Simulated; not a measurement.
# BaPb2N2 (model structure): convergence and level of theory in optics

How far do the settings move the optical read-outs of BaPb2N2 (model structure)? The cell was made here by substitution or stacking, whether or not such a phase is known.

Method: DFT, PBE, plane-wave PAW, default files, scalar-relativistic, independent-particle optical response without local fields.

## (1) Set-up

The cell holds 5 atoms: 2 Pb, 1 Ba and 2 N. Its edges and angles: a = 3.685 Å, b = 3.685 Å, c = 35.747 Å, α = 90.0°, β = 90.0°, γ = 120.0°. All Sr replaced by Ba in a single layer of SrPb2N2. Vacuum lies along c. The height across the vacuum is the one that the program set for its solve, not the one typed.

## (2) Relaxation

Spectra hang on bond lengths, so the cell is first brought to its minimum.

This step: DFT, PBE, plane-wave PAW, default files, scalar-relativistic, relaxation.

The input, input.yaml:

```yaml
crystal:
  lattice:
    - [3.68494576, 0.0, 0.0]
    - [-1.84247289, 3.19125664, 0.0]
    - [0.0, 0.0, 21.80736046]
  atoms:
    - { symbol: Pb, position: [0.0, 0.0, 0.36303825] }
    - { symbol: Pb, position: [0.33333333, 0.66666667, 0.63696175] }
    - { symbol: Ba, position: [0.66666667, 0.33333333, 0.5] }
    - { symbol: "N", position: [0.0, 0.0, 0.57709812] }
    - { symbol: "N", position: [0.33333333, 0.66666667, 0.42290188] }
  periodic: [true, true, false]
kpoints:
  mp_grid: { grid: [8, 8, 1] }
scf:
  occupations: { method: fermi_dirac, width: 0.05 }
hamiltonian:
  xc: pbe
  pseudopotentials: { kind: paw }
output:
  forces: true
  stress: true
relax:
  f_tol: 0.02
  max_steps: 50
  cell: {}
```

Launch:

```console
$ dft run input.yaml --threads 4 --pin off --max-ram 8192MiB --backend cpu --events-out ev --progress --plain --runs-dir out
```

Numbers of over 12 decimals in the logs are rounded to 6 here.

Log:

```text
[...]
cell:  # Å, volume = 421.5849 Å³
    - [3.690259, 5.7818268694948946e-9, 0]
    - [-1.845129, 3.195858, 0]
    - [0, 0, 35.747097]
  atoms:
    - { symbol: Pb, position: [-6.502588392820724e-17, -3.56672814577187e-17, 0.219737] }
    - { symbol: Pb, position: [0.333333, 0.666667, 0.390308] }
    - { symbol: Ba, position: [0.666667, 0.333333, 0.305023] }
    - { symbol: N, position: [-6.430412719927202e-17, -3.934685224791663e-17, 0.355080] }
    - { symbol: N, position: [0.333333, 0.666667, 0.254965] }
[key lines of the parts left out:]
SCF converged after 7 iterations
Free energy (F): -30530.326878 eV
Fermi energy:    -3.783909 eV
P = ½ c Tr σ = 0.0027 N/m
```

Elapsed: 20 s, on 4 threads of Intel Xeon Platinum 8259CL at 2.50GHz (Skylake/Cascade Lake), shared host; peak memory 0.9 GiB; 63 s of CPU time.

With the open boundary the program solves in a cell lengthened to 35.7 Å along the normal; volumes below are of that cell.

The steps of the relaxation:

```csv
step,energy less that of the first step (eV),largest force component (eV/Å),volume (Å³)
1,0.0000,0.6878,420.37
2,-0.0092,0.6843,425.66
3,-0.0571,0.2463,419.19
4,-0.0661,0.0206,422.26
5,-0.0664,0.0015,421.58
6*,-0.0667,0.0015,421.58
```

Relaxation steps marked * repeat the geometry before them on a plane-wave basis chosen anew for their cell, so energy and pressure can jump there.

The run keeps the 12 symmetry operations that it works with, so distortions that break them were not tested.

```
cell as run  before  after  change
      a (Å)   3.685  3.690  +0.1 %
      b (Å)   3.685  3.690  +0.1 %
```

The atoms that moved most (Å, along periodic axes as changes of fractional coordinates times the final cell, across vacuum about the mean position):

```
atom     dx     dy      dz  length
  N5  0.000  0.000  -0.108   0.108
  N4  0.000  0.000   0.108   0.108
 Pb2  0.000  0.000   0.062   0.062
 Pb1  0.000  0.000  -0.062   0.062
```

The relaxed structure:

```xyz
5
Lattice="3.6903 0.0000 0.0000 -1.8451 3.1959 0.0000 0.0000 0.0000 35.7471" Properties=species:S:1:pos:R:3
Pb    0.0000    0.0000    7.8550
Pb    0.0000    2.1306   13.9524
Ba    1.8451    1.0653   10.9037
N     0.0000    0.0000   12.6931
N     0.0000    2.1306    9.1143
```

The relaxation ends with a largest force component of 0.0015 eV/Å.

## (3) Spectrum

The spectrum is a sum over vertical transitions between filled and empty bands at the fixed density, so many empty bands are needed.

This step: DFT, PBE, plane-wave PAW, default files, scalar-relativistic, independent-particle optical response without local fields.

The input, input.yaml:

```yaml
crystal:
  lattice:
    - [3.6902586668, 5.8e-09, 0.0]
    - [-1.8451293384, 3.1958577491, 0.0]
    - [0.0, 0.0, 21.1]
  atoms:
    - { symbol: Pb, position: [0.0, 0.0, 0.3555115901] }
    - { symbol: Pb, position: [0.3333333333, 0.6666666667, 0.6444884099] }
    - { symbol: Ba, position: [0.6666666667, 0.3333333333, 0.5] }
    - { symbol: "N", position: [0.0, 0.0, 0.5848064357] }
    - { symbol: "N", position: [0.3333333333, 0.6666666667, 0.4151935643] }
kpoints:
  mp_grid: { grid: [8, 8, 1] }
scf:
  occupations: { method: fixed }
hamiltonian:
  xc: pbe
  pseudopotentials: { kind: paw }
output:
  optics:
    e_range: [0, 15]
    de: 0.05
    sigma: 0.05
    nscf_kmesh: { grid: [12, 12, 1] }
    bands: { spectra_wanted_up_to: 15 }
```

Log:

```text
[...]
Crystal: 5 atoms, lattice volume = 248.844 Å³
Basis set: ecut = 420 eV, 4895 PW (Γ)
Bands: 29, of which v1, the nominal top of the filled ones, is band 24 counted from 1 (23 counted from 0)
[...]
k-points: 10 of 64
[...]
SCF 1 converged in 10 iterations: F = -30530.326845 eV  dr2 = 2.26e-12
[...]
SCF converged after 10 iterations
Free energy (F): -30530.326845 eV
[...]
Fermi energy:    1.776605 eV
[...]
(head of the table of spectra)
# eps_inf(xx yy zz) = 5.765050 5.765050 4.158076
# eps_inf_bands = all
# eps_inf_summed_bands(xx yy zz) = 5.697840 5.697840 4.090890
# eps_inf_completed(xx yy zz) = 5.765050 5.765050 4.158076
# k_sum = mesh_cells
# eps2_relative_error = 0.0012
# eps_inf_relative_error = 0.0038
# f_sum_n_eff(xx yy zz) = 31.911058 31.911058 31.928947 of n_electrons = 48.000000
# f_sum_n_eff_momentum_only(xx yy zz) = 25.341972 25.341972 25.401417
# n_bands = 87
# n_bands_set_by = photon_energy
# valid_up_to_ev = 19.938358
# evaluated_top_ev = 49.000000
# all_electron_strengths = true
# band_completion = completed
# lanczos_steps = 8
# wanted_up_to_ev = 15.000000
# change_inside_cells = 0.0010 (estimated)
```

Elapsed: 28 s, on 4 threads; peak memory 1.4 GiB.

Numbers from this step:

| Property | Result |
| --- | --- |
| static polarisability along x | 8.001 Å |
| onset (0.5 % absorbance, or the direct gap if higher) | 1.703 eV |
| strongest absorbance peak | 3.942 eV |
| peak absorbance | 29.44 % |
| least direct gap on the mesh | 1.246 eV |
| bands summed | 87 |
| spectra valid up to | 19.94 eV |
| program's estimate of the k-sum error in Im epsilon | 0.12 % |
| electrons in the f-sum | 31.91 |

The absorbance of the free sheet, E ∥ x or y has structure finer than the step of the table below, so its rows give means over 0.25 eV, whole bins alone (the curve runs from 0 to 15 eV). Peaks (eV: height): 3.150: 27.4, 3.950: 29.4, 4.500: 23.5, 6.050: 24.9, 9.300: 12.6, 14.300: 14.5.

Table of absorbance of the free sheet, E ∥ x or y by photon energy; means over each step:

photon energy (eV), absorbance of the free sheet, E ∥ x or y (%) and a bar:
```
     1.25        0.0 
     1.50        0.0 
     1.75        2.2 ##
     2.00        4.5 #####
     2.25        4.0 #####
     2.50        7.0 ########
     2.75       19.2 ######################
     3.00       25.6 #############################
     3.25       26.3 ##############################
     3.50       17.4 ####################
     3.75       17.1 ####################
     4.00       25.1 #############################
     4.25       16.7 ###################
     4.50       20.9 ########################
     4.75       16.9 ###################
     5.00       15.8 ##################
     5.25       14.5 #################
     5.50       14.3 ################
     5.75       16.5 ###################
     6.00       22.4 ##########################
     6.25       15.6 ##################
     6.50       10.9 ############
     6.75        9.6 ###########
     7.00        9.2 ##########
     7.25        7.6 #########
     7.50        6.8 ########
     7.75        7.8 #########
     8.00        6.4 #######
     8.25        5.5 ######
     8.50        6.9 ########
     8.75        9.5 ###########
     9.00        8.3 #########
     9.25       10.0 ###########
     9.50        9.4 ###########
     9.75        8.1 #########
    10.00        6.9 ########
    10.25        5.0 ######
    10.50        5.4 ######
    10.75        5.4 ######
    11.00        5.3 ######
    11.25        4.8 ######
    11.50        4.2 #####
    11.75        4.3 #####
    12.00        5.1 ######
    12.25        5.2 ######
    12.50        6.2 #######
    12.75        6.6 ########
    13.00        6.8 ########
    13.25        6.2 #######
    13.50        6.2 #######
    13.75        8.9 ##########
    14.00       10.2 ############
    14.25       12.7 ##############
    14.50       12.4 ##############
    14.75        7.1 ########
```

## (4) Spin-orbit coupling

Spin-orbit coupling splits p, d and f bands, most on heavy atoms, and doubles the states to solve for.

This step: DFT, PBE, plane-wave PAW, default files, with spin-orbit coupling, independent-particle optical response without local fields.

Changes to input.yaml since step 3:

```diff
@@ -17,3 +17,6 @@
   xc: pbe
-  pseudopotentials: { kind: paw }
+  pseudopotentials: { kind: paw_fr }
+magnetization:
+  noncollinear: true
+  spin_orbit: true
 output:
```

Log:

```text
[...]
Crystal: 5 atoms, lattice volume = 248.844 Å³
Basis set: ecut = 420 eV, 4895 PW (Γ)
Bands: 58, of which v1, the nominal top of the filled ones, is band 48 counted from 1 (47 counted from 0)
[...]
k-points: 10 of 64
[...]
SCF 1 converged in 12 iterations: F = -30612.189697 eV  dr2 = 2.97e-12
[...]
SCF converged after 12 iterations
Magnetization: |M| = 0.0000 μB,  M = (+0.0000, +0.0000, +0.0000) μB
[...]
Free energy (F): -30612.189697 eV
[...]
Fermi energy:    1.693966 eV
[...]
(head of the table of spectra)
# eps_inf(xx yy zz) = 5.894494 5.894494 4.132615
# eps_inf_bands = all
# eps_inf_summed_bands(xx yy zz) = 5.825200 5.825200 4.063354
# eps_inf_completed(xx yy zz) = 5.894494 5.894494 4.132615
# k_sum = mesh_cells
# eps2_relative_error = 0.0010
# eps_inf_relative_error = 0.0038
# f_sum_n_eff(xx yy zz) = 31.524084 31.524084 31.548862 of n_electrons = 48.000000
# f_sum_n_eff_momentum_only(xx yy zz) = 25.179629 25.179629 25.257098
# n_bands = 171
# n_bands_set_by = photon_energy
# valid_up_to_ev = 20.011804
# evaluated_top_ev = 48.900000
# all_electron_strengths = true
# band_completion = completed
# lanczos_steps = 8
# wanted_up_to_ev = 15.000000
# change_inside_cells = 0.0008 (estimated)
```

It took 4.5 min on 4 threads; peak memory 3 GiB; 15 min of CPU time.

This step gave:

| Quantity | Value |
| --- | --- |
| static polarisability along x | 8.218 Å |
| onset (0.5 % absorbance, or the direct gap if higher) | 1.616 eV |
| strongest absorbance peak | 3.907 eV |
| peak absorbance | 27.93 % |
| least direct gap on the mesh | 1.172 eV |
| bands summed | 171 |
| spectra valid up to | 20.01 eV |
| program's estimate of the k-sum error in Im epsilon | 0.1 % |
| electrons in the f-sum | 31.52 |

The absorbance of the free sheet has structure finer than the step of the table below, so its rows give means over 0.5 eV, whole bins alone (the curve runs from 0 to 15 eV). Peaks (eV: height): base run 3.15: 27.4, 3.95: 29.4, 4.50: 23.5, 6.05: 24.9, 9.30: 12.6, 14.30: 14.5; spin-orbit coupling 3.15: 27.0, 3.90: 27.9, 4.45: 19.6, 5.15: 20.8, 6.15: 17.0, 6.50: 15.1, 13.90: 12.4.

The runs together. The absorbance of the free sheet by photon energy; means over each step:

| photon energy (eV) | base run (%) | spin-orbit coupling (%) |
| --- | --- | --- |
| 0.5 | 0 | 0 |
| 1.0 | 0 | 0.0401 |
| 1.5 | 0.156 | 0.573 |
| 2.0 | 4.19 | 4.88 |
| 2.5 | 8.85 | 11.4 |
| 3.0 | 24.9 | 24.4 |
| 3.5 | 18.9 | 17.9 |
| 4.0 | 21.8 | 21.0 |
| 4.5 | 18.7 | 17.7 |
| 5.0 | 15.9 | 17.1 |
| 5.5 | 14.3 | 14.1 |
| 6.0 | 20.2 | 16.2 |
| 6.5 | 10.9 | 11.5 |
| 7.0 | 9.04 | 10.1 |
| 7.5 | 7.14 | 6.62 |
| 8.0 | 6.47 | 7.78 |
| 8.5 | 7.01 | 8.10 |
| 9.0 | 8.79 | 10.4 |
| 9.5 | 9.88 | 7.58 |
| 10.0 | 6.58 | 6.46 |
| 10.5 | 5.09 | 5.05 |
| 11.0 | 5.39 | 5.10 |
| 11.5 | 4.34 | 4.65 |
| 12.0 | 5.02 | 5.31 |
| 12.5 | 6.06 | 6.35 |
| 13.0 | 6.52 | 6.93 |
| 13.5 | 6.41 | 9.18 |
| 14.0 | 10.6 | 9.75 |
| 14.5 | 11.6 | 9.17 |

The static polarisability goes from 8.00 to 8.22 Å, the least direct gap goes from 1.25 to 1.17 eV, the onset goes from 1.70 to 1.62 eV and the strongest peak goes from 3.94 to 3.91 eV, at 9.5 times the base run's time.

## (5) Functional r2SCAN

r2SCAN is a meta-GGA; through the kinetic-energy density it tends to open gaps somewhat over a GGA.

This step: DFT, r2SCAN, plane-wave PAW, default files, scalar-relativistic, independent-particle optical response without local fields.

Changes to input.yaml since step 4:

```diff
@@ -16,7 +16,4 @@
 hamiltonian:
-  xc: pbe
-  pseudopotentials: { kind: paw_fr }
-magnetization:
-  noncollinear: true
-  spin_orbit: true
+  xc: r2scan
+  pseudopotentials: { kind: paw }
 output:
```

Log:

```text
[...]
Crystal: 5 atoms, lattice volume = 248.844 Å³
Basis set: ecut = 500 eV, 6341 PW (Γ), exchange–correlation on 108×108×640 points (64 copies of the dense FFT grid, shifted against one another)
Bands: 29, of which v1, the nominal top of the filled ones, is band 24 counted from 1 (23 counted from 0)
[...]
k-points: 10 of 64
[...]
SCF 1 converged in 11 iterations: F = -30576.377311 eV  dr2 = 4.01e-12
[...]
SCF converged after 11 iterations
Free energy (F): -30576.377311 eV
[...]
Fermi energy:    1.597564 eV
[...]
(head of the table of spectra)
# eps_inf(xx yy zz) = 5.052271 5.052271 3.760019
# eps_inf_bands = all
# eps_inf_summed_bands(xx yy zz) = 4.986063 4.986063 3.693583
# eps_inf_completed(xx yy zz) = 5.052271 5.052271 3.760019
# k_sum = mesh_cells
# eps2_relative_error = 0.0012
# eps_inf_relative_error = 0.0038
# f_sum_n_eff(xx yy zz) = 33.045003 33.045003 33.001342 of n_electrons = 48.000000
# f_sum_n_eff_momentum_only(xx yy zz) = 23.968427 23.968427 23.987246
# n_bands = 86
# n_bands_set_by = photon_energy
# valid_up_to_ev = 20.549206
# evaluated_top_ev = 50.750000
# all_electron_strengths = true
# band_completion = completed
# lanczos_steps = 9
# wanted_up_to_ev = 15.000000
# change_inside_cells = 0.0009 (estimated)
```

It took 56 s on 4 threads; peak memory 1.9 GiB; 3.5 min of CPU time.

This step gave:

| Property | Result |
| --- | --- |
| static polarisability along x | 6.804 Å |
| onset (0.5 % absorbance, or the direct gap if higher) | 2.018 eV |
| strongest absorbance peak | 4.296 eV |
| peak absorbance | 28.07 % |
| least direct gap on the mesh | 1.537 eV |
| bands summed | 86 |
| spectra valid up to | 20.55 eV |
| program's estimate of the k-sum error in Im epsilon | 0.12 % |
| electrons in the f-sum | 33.05 |

The absorbance of the free sheet has structure finer than the step of the table below, so its rows give means over 0.25 eV, whole bins alone (the curve runs from 0 to 15 eV). Peaks (eV: height): base run 3.150: 27.4, 3.950: 29.4, 4.500: 23.5, 6.050: 24.9, 9.300: 12.6, 14.300: 14.5; functional r2SCAN 3.500: 27.6, 4.300: 28.1, 4.950: 22.5, 6.500: 25.7, 9.800: 14.3.

The runs together. Absorbance of the free sheet against photon energy; means over each step:

```csv
photon energy (eV),base run (%),functional r2SCAN (%)
1.25,9.4e-4,0
1.50,0.0312,3.5e-4
1.75,2.17,0.0175
2.00,4.54,0.983
2.25,4.04,4.51
2.50,6.95,3.83
2.75,19.2,5.18
3.00,25.6,15.0
3.25,26.3,23.7
3.50,17.4,26.6
3.75,17.1,21.1
4.00,25.1,16.2
4.25,16.7,23.3
4.50,20.9,20.8
4.75,16.9,17.5
5.00,15.8,19.7
5.25,14.5,15.5
5.50,14.3,16.0
5.75,16.5,13.9
6.00,22.4,15.2
6.25,15.6,18.5
6.50,10.9,23.5
6.75,9.60,12.9
7.00,9.15,10.9
7.25,7.56,9.83
7.50,6.79,9.11
7.75,7.82,7.33
8.00,6.41,7.17
8.25,5.52,7.07
8.50,6.87,5.98
8.75,9.48,5.36
9.00,8.27,6.21
9.25,9.97,8.91
9.50,9.39,9.36
9.75,8.13,11.1
10.00,6.95,8.96
10.25,5.04,8.62
10.50,5.38,7.06
10.75,5.38,6.16
11.00,5.30,5.52
11.25,4.82,5.58
11.50,4.24,5.71
11.75,4.34,4.84
12.00,5.13,4.57
12.25,5.15,4.37
12.50,6.16,4.99
12.75,6.58,5.20
13.00,6.77,5.08
13.25,6.15,7.02
13.50,6.22,5.94
13.75,8.91,6.40
14.00,10.2,6.14
14.25,12.7,6.46
14.50,12.4,7.81
14.75,7.08,10.8
```

The static polarisability goes from 8.00 to 6.80 Å, the least direct gap goes from 1.25 to 1.54 eV, the onset goes from 1.70 to 2.02 eV and the strongest peak goes from 3.94 to 4.30 eV, at 2.0 times the base run's time.

## (6) Cost and result

Times are for 4 threads of Intel Xeon Platinum 8259CL at 2.50GHz (Skylake/Cascade Lake), shared host. The runs compared:

```csv
no.,run,static polarisability along x (Å),least direct gap on the mesh (eV),"onset (0.5 % absorbance, or the direct gap if higher) (eV)",strongest absorbance peak (eV),time,memory (GiB)
1,spectrum,8.001,1.246,1.703,3.942,28 s,1.4
2,spin-orbit coupling,8.218,1.172,1.616,3.907,4.5 min,3.0
3,functional r2SCAN,6.804,1.537,2.018,4.296,56 s,1.9
```

## (7) Outcome

* static polarisability along x: 8.00 Å
* onset (0.5 % absorbance, or the direct gap if higher): 1.70 eV
* strongest absorbance peak: 3.94 eV
* peak absorbance: 29.4 %

What this shows: The static polarisability moves most in “functional r2SCAN” (-15 %) and “spin-orbit coupling” (+3 %). The absorbance passes 0.5 % only at 1.70 eV, 0.46 eV above the least direct gap: the lowest transitions are weak or forbidden for this polarisation, or few states take part. Across the runs of step 6 the static polarisability along x runs from 6.80 Å (functional r2SCAN) to 8.22 Å (spin-orbit coupling), while the wall time spans a factor of 9.5. Excitons and phonon-assisted transitions are missing, and so are local fields; PBE gaps are as a rule too small, which pulls the onset down and the polarisability up, while the missing spin-orbit coupling works the other way with such heavy atoms. In the base run ε includes the program's bounded estimate of what the bands above those summed add. Spin-orbit coupling is left out of the base run although heavy atoms are present. In the base run the cell is 21.1 Å high, and the in-plane polarisability is (ε − 1) times that height over 4π; a run in another cell uses its own height.

[Logs are printed without paths, hosts, clocks, repeated set-up lines and the standing remarks that a program may print on its own settings, such as how far it seeks lower states.]

[Hosts, paths, dates, database ids (printed as entryN), source tags and the programs' standing remarks are cut or masked in the printed files.]
